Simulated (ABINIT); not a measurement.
# KBr (Pm-3m): G0W0 in ABINIT against the plane-wave cutoff

How does the gap of KBr (Pm-3m) converge in the plane-wave cutoff?

Calculated with ABINIT 10.8.3; LDA and many-body steps on it, plane waves.

## Step 1: Set-up

Symmetry: Pm-3m, No. 221, cubic system. The conventional cell has a = 4.043 Å, b = 4.043 Å, c = 4.043 Å, α = 90.00°, β = 90.00°, γ = 90.00°. K has 8 Br at 3.50 Å nearest. Br has 8 K at 3.50 Å nearest. Farther neighbours and most contacts between anions are not listed.

The cell and positions are those that the Materials Project relaxed with its own functionals (PBE, PBE+U or r2SCAN), kept fixed. This is not the form that KBr usually takes at ambient conditions.

## Step 2: Empty states on the mesh, 2×2×2 mesh, 123 bands

This step: ABINIT 10.8.3; DFT, LDA, plane waves, norm-conserving pseudopotentials.

The sums over transitions need many empty states on a uniform mesh; this step solves for them.

Contents of run.abi:

```
acell 3*1.0 Angstrom
rprim 
  4.043499000000 0.000000000000 0.000000000000
  0.000000000000 4.043499000000 0.000000000000
  0.000000000000 0.000000000000 4.043499000000
ntypat 2
znucl 19 35
natom 2
typat 1 2
xred 
  0.000000000000 0.000000000000 0.000000000000
  0.500000000000 0.500000000000 0.500000000000
pp_dirpath "pseudos"
pseudos "K.upf, Br.upf"
ecut 32
ngkpt 2 2 2
nshiftk 1
shiftk 0 0 0
kptopt 1
chksymbreak 0
irdden 1
istwfk *1
nband 123
prtvol 0
optdriver 6
gwr_task "HDIAGO"
paral_kgb 0
occopt 1
indata_prefix "in"
outdata_prefix "out"
tmpdata_prefix "tmp"
```

On the command line:

```sh
$ OMP_NUM_THREADS=1 mpirun -n 4 abinit run.abi > log
```

Numbers of over 12 decimals in the logs are rounded to 6 here.

What it wrote:

```text
.Version 10.8.3 of ABINIT. v10.8.2 released Aug 2026.

 Symmetries : space group Pm -3 m (#221); Bravais cP (primitive cubic)
[... echo of the input left out ...]
== DATASET  1 ==================================================================
-   mpi_nproc: 4, omp_nthreads: 1 (-1 if OMP is not activated)

--- !DatasetInfo
iteration_state: {dtset: 1, }
dimensions: {natom: 2, nkpt: 4, mband: 123, nsppol: 1, nspinor: 1, nspden: 1, mpw: 3900, }
cutoff_energies: {ecut:  32.0, pawecutdg:  -1.0, }
[...]
Indirect band gap semiconductor
 Fundamental gap:     3.473 (eV)
   VBM:     0.934 (eV) at k: [ 5.0000E-01,  5.0000E-01,  0.0000E+00]
   CBM:     4.407 (eV) at k: [ 0.0000E+00,  0.0000E+00,  0.0000E+00]
 Direct gap:         3.741 (eV) at k: [ 0.0000E+00,  0.0000E+00,  0.0000E+00]

== END DATASET(S) ==============================================================
================================================================================

 -outvars: echo values of variables after computation  --------
           etotal      0.0000000000E+00
            nband         123
             nkpt           4
          spgroup         221
 [... the other variables as echoed above ...]

 Calculation completed.
```

Wall time 35 s (4 MPI ranks of Arm Neoverse V2, shared host); peak memory 3.4 GiB; 2.3 min of CPU time.

Numbers from this step:

```yaml
gap: 3.473 eV
k_of_the_valence_top: 0.5, 0.5, 0
k_of_the_conduction_bottom: 0, 0, 0
least_direct_gap: 3.741 eV
k_points_computed: 4
lowest_point_of_the_top_converged_band_above_the_valence_top: 72.6604 eV
```

On this mesh the gap is 3.473 eV.

The density comes from a self-consistent run that is not shown.

## Step 3: Empty states on the mesh, 2×2×2 mesh, 39 bands

run.abi, as its differences from that of step 2:

```diff
@@ -14,3 +14,3 @@
 pseudos "K.upf, Br.upf"
-ecut 32
+ecut 19
 ngkpt 2 2 2
@@ -20,10 +20,10 @@
 chksymbreak 0
+iscf -2
 irdden 1
 istwfk *1
-nband 123
+nband 39
+nbdbuf 4
+tolwfr 1e-09
+nstep 60
 prtvol 0
-optdriver 6
-gwr_task "HDIAGO"
-paral_kgb 0
-occopt 1
 indata_prefix "in"
```

What it wrote:

```text
.Version 10.8.3 of ABINIT. v10.8.2 released Aug 2026.

 Symmetries : space group Pm -3 m (#221); Bravais cP (primitive cubic)
[... echo of the input left out ...]
== DATASET  1 ==================================================================
-   mpi_nproc: 4, omp_nthreads: 1 (-1 if OMP is not activated)

--- !DatasetInfo
iteration_state: {dtset: 1, }
dimensions: {natom: 2, nkpt: 4, mband: 39, nsppol: 1, nspinor: 1, nspden: 1, mpw: 1791, }
cutoff_energies: {ecut:  19.0, pawecutdg:  -1.0, }
[...]
0.54584    0.54584    0.54584    0.62972    0.62972    0.62972    0.63603    0.63603
   0.63603    0.76762    0.81428    0.81428    0.87985    0.99409    0.99409    0.99409
   1.11920    1.11920    1.12199    1.12199    1.12199    1.19472    1.19599
 prteigrs : prtvol=0 or 1, do not print more k-points.

== END DATASET(S) ==============================================================
================================================================================

 -outvars: echo values of variables after computation  --------
            nband          39
             nkpt           4
          spgroup         221
 [... the other variables as echoed above ...]

 Calculation completed.
```

Wall time 2.8 s (4 MPI ranks); peak memory 0.07 GiB.

Numbers from this step:

* gap: 3.488 eV
* k of the valence top: 0.5, 0.5, 0
* k of the conduction bottom: 0, 0, 0
* least direct gap: 3.757 eV
* k points computed: 4
* lowest point of the top converged band, above the valence top: 25.52 eV

On this mesh the gap is 3.488 eV.

## Step 4: Empty states on the mesh, 2×2×2 mesh, 39 bands

run.abi, as its differences from that of step 3:

```diff
@@ -14,3 +14,3 @@
 pseudos "K.upf, Br.upf"
-ecut 19
+ecut 26
 ngkpt 2 2 2
```

What it wrote:

```text
.Version 10.8.3 of ABINIT. v10.8.2 released Aug 2026.

 Symmetries : space group Pm -3 m (#221); Bravais cP (primitive cubic)
[... echo of the input left out ...]
== DATASET  1 ==================================================================
-   mpi_nproc: 4, omp_nthreads: 1 (-1 if OMP is not activated)

--- !DatasetInfo
iteration_state: {dtset: 1, }
dimensions: {natom: 2, nkpt: 4, mband: 39, nsppol: 1, nspinor: 1, nspden: 1, mpw: 2872, }
cutoff_energies: {ecut:  26.0, pawecutdg:  -1.0, }
[...]
0.54583    0.54583    0.54583    0.62513    0.62513    0.62513    0.63596    0.63596
   0.63596    0.76642    0.80286    0.80286    0.87977    0.99414    0.99414    0.99414
   1.10785    1.10785    1.10785    1.11761    1.11761    1.19460    1.19557
 prteigrs : prtvol=0 or 1, do not print more k-points.

== END DATASET(S) ==============================================================
================================================================================

 -outvars: echo values of variables after computation  --------
            nband          39
             nkpt           4
          spgroup         221
 [... the other variables as echoed above ...]

 Calculation completed.
```

Wall time 3.3 s (4 MPI ranks); peak memory 0.25 GiB; 13 s of CPU time.

Numbers from this step:

| Item | Value |
| --- | --- |
| gap | 3.474 eV |
| k of the valence top | 0.5, 0.5, 0 |
| k of the conduction bottom | 0, 0, 0 |
| least direct gap | 3.742 eV |
| k points computed | 4 |
| lowest point of the top converged band, above the valence top | 25.34 eV |

On this mesh the gap is 3.474 eV.

## Step 5: Empty states on the mesh, 2×2×2 mesh, 39 bands

run.abi, as its differences from that of step 4:

```diff
@@ -14,3 +14,3 @@
 pseudos "K.upf, Br.upf"
-ecut 26
+ecut 40
 ngkpt 2 2 2
```

What it wrote:

```text
.Version 10.8.3 of ABINIT. v10.8.2 released Aug 2026.

 Symmetries : space group Pm -3 m (#221); Bravais cP (primitive cubic)
[... echo of the input left out ...]
== DATASET  1 ==================================================================
-   mpi_nproc: 4, omp_nthreads: 1 (-1 if OMP is not activated)

--- !DatasetInfo
iteration_state: {dtset: 1, }
dimensions: {natom: 2, nkpt: 4, mband: 39, nsppol: 1, nspinor: 1, nspden: 1, mpw: 5449, }
cutoff_energies: {ecut:  40.0, pawecutdg:  -1.0, }
[...]
0.54582    0.54582    0.54582    0.62456    0.62456    0.62456    0.63596    0.63596
   0.63596    0.76634    0.80129    0.80129    0.87976    0.99411    0.99411    0.99411
   1.10557    1.10557    1.10557    1.11745    1.11745    1.19457    1.19477
 prteigrs : prtvol=0 or 1, do not print more k-points.

== END DATASET(S) ==============================================================
================================================================================

 -outvars: echo values of variables after computation  --------
            nband          39
             nkpt           4
          spgroup         221
 [... the other variables as echoed above ...]

 Calculation completed.
```

Run time: 5.4 s. Hardware: 4 MPI ranks; peak memory 0.28 GiB; 21 s of CPU time.

Numbers from this step:

```
gap                                                           : 3.473 eV
k of the valence top                                          : 0.5, 0.5, 0
k of the conduction bottom                                    : 0, 0, 0
least direct gap                                              : 3.742 eV
k points computed                                             : 4
lowest point of the top converged band, above the valence top : 25.32 eV
```

On this mesh the gap is 3.473 eV.

## Step 6: Screening, 2×2×2 mesh, 35 bands, screening to 106.1 eV

The RPA dielectric matrix is built and inverted for each q.

This step: RPA screening on LDA, plane waves, norm-conserving pseudopotentials.

run.abi, as its differences from that of step 5:

```diff
@@ -14,3 +14,3 @@
 pseudos "K.upf, Br.upf"
-ecut 40
+ecut 19
 ngkpt 2 2 2
@@ -20,10 +20,11 @@
 chksymbreak 0
-iscf -2
-irdden 1
 istwfk *1
-nband 39
-nbdbuf 4
-tolwfr 1e-09
-nstep 60
-prtvol 0
+occopt 1
+irdwfk 1
+optdriver 3
+nband 35
+ecuteps 3.9
+inclvkb 2
+awtr 1
+symchi 1
 indata_prefix "in"
```

What it wrote:

```text
.Version 10.8.3 of ABINIT. v10.8.2 released Aug 2026.

 Symmetries : space group Pm -3 m (#221); Bravais cP (primitive cubic)
[... echo of the input left out ...]
== DATASET  1 ==================================================================
-   mpi_nproc: 4, omp_nthreads: 1 (-1 if OMP is not activated)

--- !DatasetInfo
iteration_state: {dtset: 1, }
dimensions: {natom: 2, nkpt: 4, mband: 35, nsppol: 1, nspinor: 1, nspden: 1, mpw: 1791, }
cutoff_energies: {ecut:  19.0, pawecutdg:  -1.0, }
electrons: {nelect:   1.60000000E+01, charge:   0.00000000E+00, occopt:   1.00000000E+00, tsmear:   1.00000000E-02, }

 SCREENING: Calculation of the susceptibility and dielectric matrices

 Based on a program developped by R.W. Godby, V. Olevano, G. Onida, and L. Reining.
 Incorporated in ABINIT by V. Olevano, G.-M. Rignanese, and M. Torrent.
.Using double precision arithmetic ; gwpc =  8

[... cell and pseudopotentials left out ...]
--------------------------------------------------------------------------------

 ==== K-mesh for the wavefunctions ====
 Number of points in the irreducible wedge :     4
[... list of points left out ...]
 Together with 48 symmetry operations and time-reversal symmetry
 yields     8 points in the full Brillouin Zone.

 ==== Q-mesh for the screening function ====
 Number of points in the irreducible wedge :     4
[... list of points left out ...]
 Together with 48 symmetry operations and time-reversal symmetry
 yields     8 points in the full Brillouin Zone.

 setmesh: FFT mesh size selected  =    24x   24x   24
          total number of points  =        13824

 vcoul_init : cutoff-mode = AUXILIARY_FUNCTION
 q-points for optical limit:   1
     1)      0.000010    0.000020    0.000030

- screening: taking advantage of time-reversal symmetry
- Maximum band index for partially occupied states nbvw = 8
- Remaining bands to be divided among processors   nbcw = 27
- Number of bands treated by each node ~6

 Number of electrons calculated from density =   16.0000; Expected =   16.0000
 average of density, n =  0.035863
 r_s =    1.8811
 omega_plasma =   18.2676 [eV]

 calculating chi0 at frequencies [eV] :
  1    0.000000E+00    0.000000E+00
  2    0.000000E+00    1.826759E+01

--------------------------------------------------------------------------------
  q-point number  1        q = ( 0.000000, 0.000000, 0.000000) [r.l.u.]
--------------------------------------------------------------------------------
[... chi0 elements left out ...]
 For q-point:  0.000010 0.000020 0.000030
  dielectric constant =   3.7375
  dielectric constant without local fields =   4.3901

  Average fulfillment of the sum rule on Im[epsilon] for q-point    1 :     48.21  [%]
[... wings left out ...]
  q-point number  2        q = ( 0.500000, 0.000000, 0.000000) [r.l.u.]
--------------------------------------------------------------------------------
[... chi0 elements left out ...]
  Average fulfillment of the sum rule on Im[epsilon] for q-point    2 :     63.50  [%]

 [... 2 further q-points ...]
```

Elapsed: 2.2 s, on 4 MPI ranks; peak memory 0.09 GiB; 8.5 s of CPU time.

Numbers from this step:

```yaml
eps_infinity_with_local_fields_on_this_mesh_along_the_program_s_q_direction: 3.737
the_same_without_local_fields: 4.390
plasma_frequency: 18.27 eV
plane_waves_in_the_screening_matrix: 171
```

Local fields lower ε∞ by 15 %. On a Γ-centred mesh this coarse the value itself is usually too large, while a short band sum pulls it down.

## Step 7: 19 Ha

This step: G0W0 on LDA, plane waves, norm-conserving pseudopotentials.

run.abi, as its differences from that of step 6:

```diff
@@ -23,8 +23,17 @@
 irdwfk 1
-optdriver 3
+optdriver 4
 nband 35
+gwcalctyp 0
+ecutsigx 19
+symsigma 1
+nkptgw 2
+kptgw 
+  0.5000000000 0.5000000000 0.0000000000
+  0.0000000000 0.0000000000 0.0000000000
+bdgw 
+  6 10
+  6 11
 ecuteps 3.9
-inclvkb 2
-awtr 1
-symchi 1
+irdscr 1
+ppmodel 1
 indata_prefix "in"
```

What it wrote:

```text
.Version 10.8.3 of ABINIT. v10.8.2 released Aug 2026.

 Symmetries : space group Pm -3 m (#221); Bravais cP (primitive cubic)
[... echo of the input left out ...]
== DATASET  1 ==================================================================
-   mpi_nproc: 4, omp_nthreads: 1 (-1 if OMP is not activated)

--- !DatasetInfo
iteration_state: {dtset: 1, }
dimensions: {natom: 2, nkpt: 4, mband: 35, nsppol: 1, nspinor: 1, nspden: 1, mpw: 1791, }
cutoff_energies: {ecut:  19.0, pawecutdg:  -1.0, }
electrons: {nelect:   1.60000000E+01, charge:   0.00000000E+00, occopt:   1.00000000E+00, tsmear:   1.00000000E-02, }

 SIGMA: Calculation of the GW corrections

 Based on a program developped by R.W. Godby, V. Olevano, G. Onida, and L. Reining.
 Incorporated in ABINIT by V. Olevano, G.-M. Rignanese, and M. Torrent.
.Using double precision arithmetic ; gwpc =  8

[... cell and pseudopotentials left out ...]
--------------------------------------------------------------------------------

 ==== K-mesh for the wavefunctions ====
 Number of points in the irreducible wedge :     4
[... list of points left out ...]
 Together with 48 symmetry operations and time-reversal symmetry
 yields     8 points in the full Brillouin Zone.

 ==== Q-mesh for screening function ====
 Number of points in the irreducible wedge :     4
[... list of points left out ...]
 Together with 48 symmetry operations and time-reversal symmetry
 yields     8 points in the full Brillouin Zone.

 vcoul_init : cutoff-mode = AUXILIARY_FUNCTION
 q-points for optical limit:   1
     1)      0.000010    0.000020    0.000030
 setmesh: FFT mesh size selected  =    30x   30x   30
          total number of points  =        27000

 Number of electrons calculated from density =   16.0000; Expected =   16.0000
 average of density, n =  0.035863
 r_s =    1.8811
 omega_plasma =   18.2676 [eV]

 === KS Band Gaps ===
  >>>> For spin  1
   Minimum direct gap =   3.7569 [eV], located at k-point      :   0.0000  0.0000  0.0000
   Fundamental gap    =   3.4879 [eV], Top of valence bands at :   0.5000  0.5000  0.0000
                                       Bottom of conduction at :   0.0000  0.0000  0.0000
 SIGMA fundamental parameters:
 PLASMON POLE MODEL  1
 number of plane-waves for SigmaX                 1791
 number of plane-waves for SigmaC and W            171
 number of plane-waves for wavefunctions          1791
 number of bands                                    35
 number of independent spin polarizations            1
 number of spinorial components                      1
 number of k-points in IBZ                           4
 number of q-points in IBZ                           4
 number of symmetry operations                      48
 number of k-points in BZ                            8
 number of q-points in BZ                            8
 number of frequencies for dSigma/dE                 9
 frequency step for dSigma/dE [eV]                0.25
 number of omega for Sigma on real axis              0
 max omega for Sigma on real axis  [eV]           0.00
 zcut for avoiding poles [eV]                     0.10

 EPSILON^-1 parameters (SCR file):
 dimension of the eps^-1 matrix on file            171
 dimension of the eps^-1 matrix used               171
 number of plane-waves for wavefunctions          1791
 number of bands                                    35
 number of q-points in IBZ                           4
 number of frequencies                               2
 number of real frequencies                          1
 number of imag frequencies                          1

 matrix elements of self-energy operator (all in [eV])

 Perturbative Calculation

--- !SelfEnergy_ee
iteration_state: {dtset: 1, }
kpoint     : [   0.500,    0.500,    0.000, ]
spin       : 1
KS_gap     :    4.943
QP_gap     :    7.310
Delta_QP_KS:    2.367
data: !SigmaeeData |
     Band     E0 <VxcDFT>   SigX SigC(E0)      Z dSigC/dE  Sig(E)    E-E0       E
        6  -0.481 -11.783 -15.593   2.553   0.790  -0.265 -12.776  -0.994  -1.474
        7  -0.481 -11.783 -15.593   2.553   0.790  -0.265 -12.776  -0.994  -1.474
        8   0.940 -12.876 -16.623   2.698   0.811  -0.233 -13.727  -0.851   0.089
        9   5.883  -7.803  -3.125  -2.893   0.850  -0.177  -6.287   1.516   7.400
       10   7.225  -8.892  -3.751  -2.852   0.846  -0.181  -6.955   1.937   9.163

--- !SelfEnergy_ee
iteration_state: {dtset: 1, }
kpoint     : [   0.000,    0.000,    0.000, ]
spin       : 1
KS_gap     :    3.757
QP_gap     :    6.036
Delta_QP_KS:    2.279
data: !SigmaeeData |
     Band     E0 <VxcDFT>   SigX SigC(E0)      Z dSigC/dE  Sig(E)    E-E0       E
        6   0.671 -12.658 -16.412   2.662   0.811  -0.233 -13.544  -0.886  -0.215
        7   0.671 -12.658 -16.412   2.662   0.811  -0.233 -13.544  -0.886  -0.215
        8   0.671 -12.658 -16.412   2.662   0.811  -0.233 -13.544  -0.886  -0.215
        9   4.428  -7.876  -3.256  -2.977   0.848  -0.179  -6.483   1.393   5.821
       10   6.574  -8.213  -3.294  -2.838   0.849  -0.178  -6.445   1.768   8.342
       11   6.574  -8.213  -3.294  -2.838   0.849  -0.178  -6.445   1.768   8.342

== END DATASET(S) ==============================================================
================================================================================

 -outvars: echo values of variables after computation  --------
           etotal      0.0000000000E+00
            nband          35
             nkpt           4
          spgroup         221
 [... the other variables as echoed above ...]

 Calculation completed.
```

The job ended after 2.5 s (4 MPI ranks; peak memory 0.1 GiB).

This step gave:

- G0W0 gap on the points computed: 5.732 eV
- starting gap on the mesh: 3.488 eV
- k of the valence top: 0.5, 0.5, 0
- k of the conduction bottom: 0, 0, 0
- Z at the valence top: 0.811
- Z at the conduction bottom: 0.848
- least direct G0W0 gap on the computed points: 6.036 eV

[end of part 1 of 2]

[Paths, hosts, dates, memory and timing lines, banners, echoed tables and standing remarks are left out of the program output.]

[Logs are printed without paths, hosts, clocks, repeated set-up lines and the standing remarks that a program may print on its own settings, such as how far it seeks lower states.]

[Runs of the session that timed out or met a known fault of the program may be left out.]

[Hosts, paths, dates, database ids (printed as entryN), source tags and the programs' standing remarks are cut or masked in the printed files.]

[G0W0 gaps are taken among the corrected bands and points alone; a level outside them can change the order at an edge.]

[Where the unnamed code stands beside ABINIT at settings called matched, ABINIT's density can come from a denser mesh and the files from another edition; pairs whose starting gaps differed by over 0.03 eV were left out, so agreement reads better than it is.]
